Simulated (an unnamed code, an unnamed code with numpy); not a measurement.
## AlN: Seebeck coefficient, 900 K against p-type doping, fitted and tested on a withheld row

The database entry behind the starting cell differs from later determinations by our own check (inner coordinate u about 0.002 short), so it need not match the best structure at ambient conditions.

System: AlN, 2 Al and 2 N in the cell, space group P6_3mc. Cell as run: a = 3.089, b = 3.089, c = 4.943 Å, angles 90.0, 90.0, 120.0°, 4 atoms. From the study “AlN: band edges, effective masses and transport”.

Method: DFT LDA, scalar-relativistic, plane waves, PAW (unnamed code). Settings shared by all rows: cutoff 420 eV. Semilocal functionals usually give gaps that are too small, and light masses that are too light along with them.

Boltzmann transport in rigid bands with a constant relaxation time, without phonon drag. Mean of the diagonal.

Computed values, one withheld:

| p-type doping (cm⁻³) | Seebeck coefficient, 900 K (μV/K) |
| --- | --- |
| 1.000e17 | 973.8 |
| 1.000e18 | ? |
| 3.000e18 | 680.9 |
| 1.000e19 | 577.4 |
| 3.000e19 | 483.5 |
| 1.000e20 | 382.5 |
| 3.000e20 | 295.2 |
| 1.000e21 | 212.6 |

**Question.** What Seebeck coefficient, 900 K should the row at p-type doping = 1.000e18 cm⁻³ hold? Fit a suitable law to the other rows.

**Law.** For a non-degenerate semiconductor the Seebeck coefficient moves by (k/e) ln 10 = 198 μV/K for each decade of carriers, a straight line in log10 n. Only rows with |S| over 200 μV/K (a picked bound, near the onset of degeneracy) and past any maximum of |S| are used. In symbols, S = c0 + c1 log10 n, with Seebeck coefficient, 900 K in μV/K.

**Fit.** Least squares on 7 rows: the means are 19.3473 for log10 n and 515.129 for the value; the sums about the means are Sxx = 10.8383 and Sxy = -2081.65. So c1 = Sxy/Sxx = -192.063 and c0 = 515.129 − c1 × 19.3473 = 4231.04.

| p-type doping (cm⁻³) | log10 n | computed | fit | computed − fit |
| --- | --- | --- | --- | --- |
| 1.000e17 | 17 | 973.8 | 965.97 | 7.83 |
| 3.000e18 | 18.477 | 680.9 | 682.29 | -1.39 |
| 1.000e19 | 19 | 577.4 | 581.84 | -4.44 |
| 3.000e19 | 19.477 | 483.5 | 490.23 | -6.73 |
| 1.000e20 | 20 | 382.5 | 389.78 | -7.28 |
| 3.000e20 | 20.477 | 295.2 | 298.17 | -2.97 |
| 1.000e21 | 21 | 212.6 | 197.72 | 14.88 |

The slope is -192 μV/K a decade, 97 % of the non-degenerate 198.

**Prediction.** At p-type doping = 1.000e18 cm⁻³, log10 n = 18, so the law predicts 773.91 μV/K. The computed value is 775.5 μV/K, 1.59 above the prediction (0.2 % of it). The row lies between fitted rows, so this is an interpolation. The miss is smaller than the rms residual of the fit, 7.67.

Wall times in the study that this comes from, which may hold more runs than are used here (unnamed code, LDA, AlN, 4 atoms, cutoff 420 eV), all on 1 × NVIDIA GB200 with 16 threads of Arm Neoverse V2, shared host:

| run | k-mesh | dense mesh | runs | wall time |
| --- | --- | --- | --- | --- |
| SCF | 6×6×4 | – | 1 | 2 s |
| cell relaxation | 9×9×6 | – | 2 | 3.5 to 4.1 s each |
| SCF, dense-mesh levels and bands, from a saved state | 9×9×6 | 18×18×10 | 1 | 1.6 s |
| SCF and states at listed k-points, from a saved state | 9×9×6 | – | 3 | 1.4 to 2.2 s each |

[Hosts, paths, dates, database ids (printed as entryN), source tags and the programs' standing remarks are cut or masked in the printed files.]
